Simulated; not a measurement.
## Be (P6_3/mmc, 2 atoms in the cell): energy less the reference against strain, fitted and tested on a withheld row

System: Be (P6_3/mmc, 2 atoms in the cell), 2 Be in the cell. From the study “Be (P6_3/mmc, 2 atoms in the cell): modes against uniaxial strain along c”.

Method: DFT PBEsol, scalar-relativistic, plane waves, PAW; PAW set soft_1. Settings shared by all rows: cutoff 420 eV. The PAW files were made for PBE; the program adapts parts of them to the functional of the run, but their partial waves stay those of PBE, an approximation that was not tested in this session. Only the zone centre was solved, so an instability at another wavevector cannot show here.

Stress is positive in compression; energies are extrapolated to zero smearing, and E0 is that at rest; the edges not held and the atoms are relaxed in each cell; all runs use 24×24×12 k points and Methfessel-Paxton smearing of 0.2 eV.

Results; the value marked ? is withheld:

```
strain (%)  energy less the reference (meV/atom)
        -4                                 15.57
        -3                                  8.63
        -2                                  3.76
        -1                                  0.92
         0                                  0.00
         1                                  0.93
         2                                  3.63
         3                                  8.01
         4                                     ?
```

Q: What energy less the reference should the row at strain = 4 % hold? Fit a suitable law to the other rows.

**Law.** Counted from rest, the energy starts with the square of the strain, and a cubic term holds the first anharmonic part. In symbols, E = c2 x² + c3 x³, x in %, with energy less the reference in meV/atom.

**Fit.** Least squares on 7 rows gives c2 = 0.92541 and c3 = -0.011722.

```
strain (%)  computed     fit  computed − fit
        -4     15.57  15.557           0.013
        -3      8.63   8.645          -0.015
        -2      3.76   3.795          -0.035
        -1      0.92   0.937          -0.017
         1      0.93   0.914           0.016
         2      3.63   3.608           0.022
         3      8.01   8.012          -0.002
```

The cubic term is negative, so stretching costs less than compression of the same size.

**Prediction.** At strain = 4 % the law predicts 14.056 meV/atom. The computed value is 13.95 meV/atom, 0.106 below the prediction. The row lies beyond the fitted rows, so this is an extrapolation. The miss is 5.4 times the rms residual of the fit, 0.020.

Measured cost of this study's runs, whether or not they are used above (PBEsol, Be, 2 atoms, cutoff 420 eV), all on 4 threads of Arm Neoverse V1, shared host:

| run | k-mesh | runs | wall time |
| --- | --- | --- | --- |
| cell relaxation | 21×21×12 | 1 | 4.5 s |
| cell relaxation | 24×24×12 | 9 | 3.8 to 9.7 s each |
| DFPT phonons | 24×24×12 | 9 | 5.9 to 7 s each |

[Logs are printed without paths, hosts, clocks, repeated set-up lines and the standing remarks that a program may print on its own settings, such as how far it seeks lower states.]

[Hosts, paths, dates, database ids (printed as entryN), source tags and the programs' standing remarks are cut or masked in the printed files.]
